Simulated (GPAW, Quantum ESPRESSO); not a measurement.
# O K ELNES/XANES of NaHO (Cmcm) from DFT, part 4 of 6

Aim: the O K edge of NaHO (Cmcm) by two routes, a Lanczos recursion (XSpectra) and a sum over empty bands (GPAW), to see which features are robust.

Quantum ESPRESSO 7.5 and GPAW 26.7.0; core-hole supercells, plane-wave PAW LDA.

So far. Step 8 (Spectrum with FCH, O atom 3 (Quantum ESPRESSO)): The hole costs E(hole) − E(ground) = 530.49 eV, and the lowest empty level of the hole cell lies at 4.08 eV, which puts the zero at 534.58 eV. One term is added: -8.83 eV, since the hole is spin-paired here and a spin-polarised one costs that much less in the free atom (computed apart). The photon energy is then 525.75 eV.

## (12) The field without a hole (GPAW)

Level of this step: plane-wave PAW DFT, LDA, self-consistent field (GPAW).

The second program starts from its own ground state, on the same cell and functional.

Contents of scf.py:

```python
import numpy as np
from ase import Atoms
from ase.parallel import parprint, paropen
from gpaw import GPAW, PW, FermiDirac, Mixer, MixerDif, setup_paths
from gpaw.test import gen
setup_paths.insert(0, '.')
gen('O', name='nch1s', xcname='LDA', corehole=(1, 0, 0), write_xml=True)
from gpaw.mpi import world
world.barrier()

atoms = Atoms('Na2O2H2',
    cell=[[1.68429369, -5.45125842, 0],
     [1.68429369, 5.45125842, 0],
     [0, 0, 3.3531446]],
    scaled_positions=[[0.660689, 0.339311, 0.25],
     [0.339311, 0.660689, 0.75],
     [0.13047435, 0.86952565, 0.75],
     [0.86952565, 0.13047435, 0.25],
     [0.95804366, 0.04195634, 0.25],
     [0.04195634, 0.95804366, 0.75]],
    pbc=True)
atoms.calc = calc = GPAW(legacy_gpaw=True, mode=PW(500, force_complex_dtype=True), xc='LDA', setups={2: 'nch1s'},
    kpts={'size': (8, 8, 7), 'gamma': True}, occupations=FermiDirac(0.05),
    charge=0, mixer=Mixer(0.1, 5, 50), maxiter=150,
    convergence={'density': 0.0001, 'eigenstates': 1e-6}, txt='scf.txt')
energy = atoms.get_potential_energy() + calc.get_reference_energy()
ef = calc.get_fermi_level()
out = dict(energy=energy, fermi=ef, forces=atoms.get_forces().tolist())
parprint(f'all-electron energy {energy:.4f} eV, Fermi level {ef:.4f} eV')
ev = np.array([[calc.get_eigenvalues(k, s) for k in range(len(calc.get_ibz_k_points()))] for s in range(calc.get_number_of_spins())])
out['homo'], out['lumo'], out['counts'] = ev[ev < ef].max(), ev[ev > ef].min(), sorted(set((ev < ef).sum((0, 2)).tolist()))
out['filled'] = (ev[:, 0] < ef).sum(1).tolist()
import json
with paropen('out.json', 'w') as f:
    json.dump(out, f)
```

The run is started by

```bash
> OMP_NUM_THREADS=1 mpirun -n 4 gpaw python scf.py
```

Numbers of over 12 decimals in the logs are rounded to 6 here.

Output:

```text
Input parameters:
  convergence: {density: 0.0001,
                eigenstates: 1e-06}
  kpts: {gamma: True,
         size: (8, 8, 7)}
  maxiter: 150
  mixer: {backend: pulay,
          beta: 0.1,
          method: separate,
          nmaxold: 5,
          weight: 50}
  mode: {ecut: 500.0,
         force_complex_dtype: True,
         name: pw}
  occupations: {fixmagmom: False,
                name: fermi-dirac,
[...]
--------------------------------
2s(2) :    -0.872866     1.079797
*s    :     0.127134
2p(4) :    -0.337925     0.876472
*p    :     0.662075
*d    :     0.000000
--------------------------------

Diagonalizing with gridspacing h=0.050

state   all-electron     PAW
-------------------------------
2s:      -0.872866    -0.873954
2p:      -0.337925    -0.341740
*d:                    0.050276
*f:                    0.077289
-------------------------------
all-electron energy -12906.5055 eV, Fermi level 0.7182 eV
[key lines of the parts left out:]
Converged after 13 iterations.
Dipole moment: (-0.000000, -0.000000, 0.000000) |e|*Ang
Free energy:    -29.014342
Fermi level: 0.71823
```

The mesh shows a gap of 2.89 eV, so the hole is first treated in a charged cell, without the excited electron.

## (13) Spectrum without a core hole, O atom 3 (GPAW)

This cheap baseline ignores the attraction of the hole: it shows the absorber's empty states as they are in the ground state. The data set with a hole of occupation 0 only carries the core orbital.

Contents of xas.py:

```python
import numpy as np
from ase import Atoms
from ase.parallel import parprint, paropen
from gpaw import GPAW, PW, FermiDirac, Mixer, MixerDif, setup_paths
from gpaw.test import gen
setup_paths.insert(0, '.')
gen('O', name='nch1s', xcname='LDA', corehole=(1, 0, 0), write_xml=True)
from gpaw.mpi import world
world.barrier()

atoms = Atoms('Na2O2H2',
    cell=[[1.68429369, -5.45125842, 0],
     [1.68429369, 5.45125842, 0],
     [0, 0, 3.3531446]],
    scaled_positions=[[0.660689, 0.339311, 0.25],
     [0.339311, 0.660689, 0.75],
     [0.13047435, 0.86952565, 0.75],
     [0.86952565, 0.13047435, 0.25],
     [0.95804366, 0.04195634, 0.25],
     [0.04195634, 0.95804366, 0.75]],
    pbc=True)
atoms.calc = calc = GPAW(legacy_gpaw=True, mode=PW(500, force_complex_dtype=True), xc='LDA', setups={2: 'nch1s'},
    kpts={'size': (8, 8, 7), 'gamma': True}, occupations=FermiDirac(0.02),
    charge=0, mixer=Mixer(0.1, 5, 50), maxiter=150,
    convergence={'density': 0.0001, 'eigenstates': 1e-6}, txt='scf.txt')
energy = atoms.get_potential_energy() + calc.get_reference_energy()
ef = calc.get_fermi_level()
out = dict(energy=energy, fermi=ef, forces=atoms.get_forces().tolist())
parprint(f'all-electron energy {energy:.4f} eV, Fermi level {ef:.4f} eV')
ev = np.array([[calc.get_eigenvalues(k, s) for k in range(len(calc.get_ibz_k_points()))] for s in range(calc.get_number_of_spins())])
out['homo'], out['lumo'], out['counts'] = ev[ev < ef].max(), ev[ev > ef].min(), sorted(set((ev < ef).sum((0, 2)).tolist()))
out['filled'] = (ev[:, 0] < ef).sum(1).tolist()

from ase.units import Ha
from gpaw.xas import dipole_matrix_elements
nb = int(calc.get_number_of_electrons() / 2) + 40
top, nb = nb, nb + 8 + nb // 12
nscf = calc.fixed_density(kpts={'size': (7, 7, 7), 'gamma': True}, nbands=nb,
    convergence={'bands': top, 'eigenstates': 5e-3}, maxiter=60, txt='nscf.txt')
cell = atoms.cell.array
ops = [cell.T @ U.T @ np.linalg.inv(cell.T) for U in nscf.wfs.kd.symmetry.op_scc]
filled = [14]  # bands filled in the ground state, by spin
E = np.arange(-25, 34, 0.1)
fwhm = np.interp(E, [4, 25], [0.9, 3.5])
Y, X, zero, highest = 0, 0, 1e9, 1e9
for spin in range(nscf.get_number_of_spins()):
    wfs = nscf.wfs
    mine = wfs.bd.get_slice()  # this rank's bands
    A = dipole_matrix_elements(wfs.setups[2])
    eps = np.zeros((wfs.kd.nibzkpts, nb))
    d = np.zeros((3, A.shape[1], wfs.kd.nibzkpts, nb), complex)
    for kpt in wfs.kpt_u:
        if kpt.s == spin and 2 in kpt.P_ani:
            eps[kpt.k, mine] = kpt.eps_n * Ha
            d[:, :, kpt.k, mine] = (kpt.weight * wfs.nspins / 2) ** 0.5 * np.inner(A, kpt.P_ani[2])
    world.sum(eps)
    world.sum(d)
    T = np.einsum('amkn,bmkn->abkn', d, d.conj()).real
    T = sum(np.einsum('ai,ijkn,bj->abkn', R, T, R) for R in ops) / len(ops)
    empty = np.ones_like(eps, bool) & (np.arange(nb) >= filled[spin])
    zero, highest = min(zero, eps[empty].min()), min(highest, eps[:, top - 1].min())
    lines = [(eps, T, empty)] if spin == 0 else lines + [(eps, T, empty)]
for eps, T, empty in lines:
    f = np.einsum('aakn->akn', T).reshape(3, -1)
    x = eps.ravel() - zero
    w = np.interp(x, E, fwhm) / 2.35482
    g = np.exp(-0.5 * ((E[:, None] - x) / w) ** 2) / (w * (2 * np.pi) ** 0.5)
    Y = Y + (f * empty.ravel()) @ g.T
    X = X + (f * ~empty.ravel()) @ g.T
out.update(E=E.round(2).tolist(), xas=Y.tolist(), xes=X.tolist(), zero=zero, valid=highest - zero, nk=len(eps), nb=nb)
for i in range(0, len(E), 10):
    parprint(f'{E[i]:7.2f}', *(f'{v:10.3e}' for v in Y[:, i]))
import json
with paropen('out.json', 'w') as f:
    json.dump(out, f)
```

The run is started by

```bash
> OMP_NUM_THREADS=1 mpirun -n 4 gpaw python xas.py
```

Output:

```text
Input parameters:
  convergence: {density: 0.0001,
                eigenstates: 1e-06}
  kpts: {gamma: True,
         size: (8, 8, 7)}
  maxiter: 150
  mixer: {backend: pulay,
          beta: 0.1,
          method: separate,
          nmaxold: 5,
          weight: 50}
  mode: {ecut: 500.0,
         force_complex_dtype: True,
         name: pw}
  occupations: {fixmagmom: False,
                name: fermi-dirac,
[...]
*p    :     0.662075
*d    :     0.000000
--------------------------------

Diagonalizing with gridspacing h=0.050

state   all-electron     PAW
-------------------------------
2s:      -0.872866    -0.873954
2p:      -0.337925    -0.341740
*d:                    0.050276
*f:                    0.077289
-------------------------------
all-electron energy -12906.5055 eV, Fermi level 0.0814 eV
[...]
32.00  4.536e-05  4.099e-05  5.317e-05
  33.00  4.909e-05  4.693e-05  5.033e-05
[key lines of the parts left out:]
Converged after 13 iterations.
Dipole moment: (-0.000000, -0.000000, 0.000000) |e|*Ang
Free energy:    -29.014342
Fermi level: 0.08141
```

The O K spectrum, O atom 3, no core hole (energy from the lowest empty level; intensity scaled to a mean of 1 over the first 20 eV; polarised curves are means over the symmetry-equivalent atoms):

| E (eV) | isotropic | ε ∥ x | ε ∥ y | ε ∥ z |
| --- | --- | --- | --- | --- |
| -2.00 | 0.00 | 0.00 | 0.00 | 0.00 |
| -1.25 | 0.00 | 0.00 | 0.00 | 0.00 |
| -0.50 | 0.00 | 0.00 | 0.01 | 0.00 |
| 0.25 | 0.06 | 0.03 | 0.11 | 0.04 |
| 1.00 | 0.26 | 0.16 | 0.46 | 0.17 |
| 1.75 | 0.55 | 0.38 | 0.87 | 0.41 |
| 2.50 | 0.68 | 0.49 | 1.01 | 0.54 |
| 3.25 | 0.86 | 0.63 | 1.19 | 0.75 |
| 4.00 | 0.92 | 0.86 | 1.16 | 0.73 |
| 4.75 | 1.01 | 0.87 | 1.39 | 0.76 |
| 5.50 | 1.11 | 0.70 | 1.62 | 1.01 |
| 6.25 | 1.89 | 1.18 | 2.48 | 1.99 |
| 7.00 | 2.09 | 1.74 | 2.62 | 1.90 |
| 7.75 | 1.92 | 2.00 | 1.95 | 1.82 |
| 8.50 | 1.11 | 1.21 | 1.06 | 1.07 |
| 9.25 | 0.60 | 0.63 | 0.63 | 0.54 |
| 10.00 | 0.59 | 0.77 | 0.57 | 0.43 |
| 10.75 | 0.76 | 1.14 | 0.63 | 0.51 |
| 11.50 | 0.78 | 1.17 | 0.56 | 0.62 |
| 12.25 | 0.79 | 0.99 | 0.62 | 0.77 |
| 13.00 | 1.02 | 1.03 | 0.97 | 1.06 |
| 13.75 | 1.23 | 1.04 | 1.39 | 1.25 |
| 14.50 | 1.22 | 0.81 | 1.66 | 1.19 |
| 15.25 | 1.11 | 0.62 | 1.65 | 1.06 |
| 16.00 | 1.00 | 0.58 | 1.45 | 0.97 |
| 16.75 | 0.92 | 0.62 | 1.25 | 0.89 |
| 17.50 | 0.95 | 0.73 | 1.24 | 0.88 |
| 18.25 | 1.06 | 0.91 | 1.34 | 0.93 |
| 19.00 | 1.15 | 1.10 | 1.39 | 0.97 |
| 19.75 | 1.17 | 1.23 | 1.34 | 0.94 |
| 20.50 | 1.14 | 1.26 | 1.26 | 0.90 |
| 21.25 | 1.11 | 1.18 | 1.24 | 0.90 |
| 22.00 | 1.07 | 1.03 | 1.26 | 0.92 |
| 22.75 | 1.02 | 0.90 | 1.23 | 0.94 |
| 23.50 | 0.94 | 0.80 | 1.12 | 0.91 |
| 24.25 | 0.85 | 0.75 | 0.94 | 0.85 |
| 25.00 | 0.75 | 0.72 | 0.78 | 0.76 |
| 25.75 | 0.67 | 0.68 | 0.66 | 0.68 |
| 26.50 | 0.61 | 0.62 | 0.59 | 0.60 |
| 27.25 | 0.55 | 0.54 | 0.57 | 0.55 |
| 28.00 | 0.51 | 0.47 | 0.55 | 0.51 |
| 28.75 | 0.49 | 0.44 | 0.54 | 0.50 |
| 29.50 | 0.49 | 0.45 | 0.51 | 0.52 |
| 30.25 | 0.50 | 0.46 | 0.47 | 0.56 |
| 31.00 | 0.51 | 0.48 | 0.45 | 0.59 |
| 31.75 | 0.52 | 0.51 | 0.46 | 0.61 |

Main maxima below 24 eV (height): 3.1 eV (0.87), 7.2 eV (2.10), 14.1 eV (1.25) and 19.5 eV (1.17). 

The same matrix elements for filled bands give the O K emission of O atom 3 (ground-state approximation; energy from the lowest empty level, largest value 1):

| E (eV) | emission |
| --- | --- |
| -24.00 | 0.00 |
| -23.25 | 0.00 |
| -22.50 | 0.00 |
| -21.75 | 0.00 |
| -21.00 | 0.00 |
| -20.25 | 0.01 |
| -19.50 | 0.03 |
| -18.75 | 0.00 |
| -18.00 | 0.00 |
| -17.25 | 0.00 |
| -16.50 | 0.00 |
| -15.75 | 0.00 |
| -15.00 | 0.00 |
| -14.25 | 0.00 |
| -13.50 | 0.00 |
| -12.75 | 0.00 |
| -12.00 | 0.00 |
| -11.25 | 0.00 |
| -10.50 | 0.00 |
| -9.75 | 0.00 |
| -9.00 | 0.01 |
| -8.25 | 0.14 |
| -7.50 | 0.38 |
| -6.75 | 0.27 |
| -6.00 | 0.02 |
| -5.25 | 0.05 |
| -4.50 | 0.52 |
| -3.75 | 0.98 |
| -3.00 | 0.62 |
| -2.25 | 0.04 |
| -1.50 | 0.00 |
| -0.75 | 0.00 |
| 0.00 | 0.00 |
| 0.75 | 0.00 |
| 1.50 | 0.00 |
| 2.25 | 0.00 |
| 3.00 | 0.00 |

Emission maxima: -7.2 eV (0.39) and -3.6 eV (1.00).

## (14) Reference energy of the supercell (GPAW)

Total energies of two programs can't be mixed, so the cell and mesh of GPAW's hole run get a reference energy of their own.

Contents of scf.py:

```python
import numpy as np
from ase import Atoms
from ase.parallel import parprint, paropen
from gpaw import GPAW, PW, FermiDirac, Mixer, MixerDif, setup_paths
from gpaw.test import gen
setup_paths.insert(0, '.')
gen('O', name='nch1s', xcname='LDA', corehole=(1, 0, 0), write_xml=True)
from gpaw.mpi import world
world.barrier()

atoms = Atoms('Na8O8H8',
    cell=[[1.68429369, -5.45125842, 3.3531446],
     [1.68429369, 5.45125842, 3.3531446],
     [-6.73717477, 0, 0]],
    scaled_positions=[[0.285689, 0.964311, 0.8125],
     [0.785689, 0.464311, 0.0625],
     [0.285689, 0.964311, 0.3125],
     [0.785689, 0.464311, 0.5625],
     [0.214311, 0.535689, 0.9375],
     [0.714311, 0.035689, 0.1875],
     [0.214311, 0.535689, 0.4375],
     [0.714311, 0.035689, 0.6875],
     [0.00547435, 0.74452565, 0.9375],
     [0.50547435, 0.24452565, 0.1875],
     [0.00547435, 0.74452565, 0.4375],
     [0.50547435, 0.24452565, 0.6875],
     [0.49452565, 0.75547435, 0.8125],
     [0.99452565, 0.25547435, 0.0625],
     [0.49452565, 0.75547435, 0.3125],
     [0.99452565, 0.25547435, 0.5625],
     [0.58304366, 0.66695634, 0.8125],
     [0.08304366, 0.16695634, 0.0625],
     [0.58304366, 0.66695634, 0.3125],
     [0.08304366, 0.16695634, 0.5625],
     [0.91695634, 0.83304366, 0.9375],
     [0.41695634, 0.33304366, 0.1875],
     [0.91695634, 0.83304366, 0.4375],
     [0.41695634, 0.33304366, 0.6875]],
    pbc=True)
atoms.calc = calc = GPAW(legacy_gpaw=True, mode=PW(500, force_complex_dtype=True), xc='LDA', setups={8: 'nch1s'},
    kpts={'size': (3, 3, 3), 'gamma': True}, occupations=FermiDirac(0.02),
    charge=0, mixer=Mixer(0.1, 5, 50), maxiter=150,
    convergence={'density': 0.0001, 'eigenstates': 1e-6}, txt='scf.txt')
energy = atoms.get_potential_energy() + calc.get_reference_energy()
ef = calc.get_fermi_level()
out = dict(energy=energy, fermi=ef, forces=atoms.get_forces().tolist())
parprint(f'all-electron energy {energy:.4f} eV, Fermi level {ef:.4f} eV')
ev = np.array([[calc.get_eigenvalues(k, s) for k in range(len(calc.get_ibz_k_points()))] for s in range(calc.get_number_of_spins())])
out['homo'], out['lumo'], out['counts'] = ev[ev < ef].max(), ev[ev > ef].min(), sorted(set((ev < ef).sum((0, 2)).tolist()))
out['filled'] = (ev[:, 0] < ef).sum(1).tolist()
import json
with paropen('out.json', 'w') as f:
    json.dump(out, f)
```

The run is started by

```bash
> OMP_NUM_THREADS=1 mpirun -n 4 gpaw python scf.py
```

Output:

```text
Input parameters:
  convergence: {density: 0.0001,
                eigenstates: 1e-06}
  kpts: {gamma: True,
         size: (3, 3, 3)}
  maxiter: 150
  mixer: {backend: pulay,
          beta: 0.1,
          method: separate,
          nmaxold: 5,
          weight: 50}
  mode: {ecut: 500.0,
         force_complex_dtype: True,
         name: pw}
  occupations: {fixmagmom: False,
                name: fermi-dirac,
[...]
--------------------------------
2s(2) :    -0.872866     1.079797
*s    :     0.127134
2p(4) :    -0.337925     0.876472
*p    :     0.662075
*d    :     0.000000
--------------------------------

Diagonalizing with gridspacing h=0.050

state   all-electron     PAW
-------------------------------
2s:      -0.872866    -0.873954
2p:      -0.337925    -0.341740
*d:                    0.050276
*f:                    0.077289
-------------------------------
all-electron energy -51626.0235 eV, Fermi level 0.1266 eV
[key lines of the parts left out:]
Converged after 12 iterations.
Dipole moment: (0.000000, 0.000000, -0.000000) |e|*Ang
Free energy:   -116.058965
Fermi level: 0.12655
```

Reference energy: -51626.024 eV with the cores included.

(Continued in part 5 of 6.)

[Banner, clock and machine lines of the logs are left out without a mark of their own.]

[Logs are printed without paths, hosts, clocks, repeated set-up lines and the standing remarks that a program may print on its own settings, such as how far it seeks lower states.]

[Hosts, paths, dates, database ids (printed as entryN), source tags and the programs' standing remarks are cut or masked in the printed files.]

[Lists of maxima count a maximum above −3 eV only where it reaches 4 % of the highest in the window and stands out from its surroundings by 2 % of it (1.5 % where it reaches 55 %); shoulders and weaker maxima are passed over, and of the rest the first, up to two pre-edge ones and the few strongest are named.]
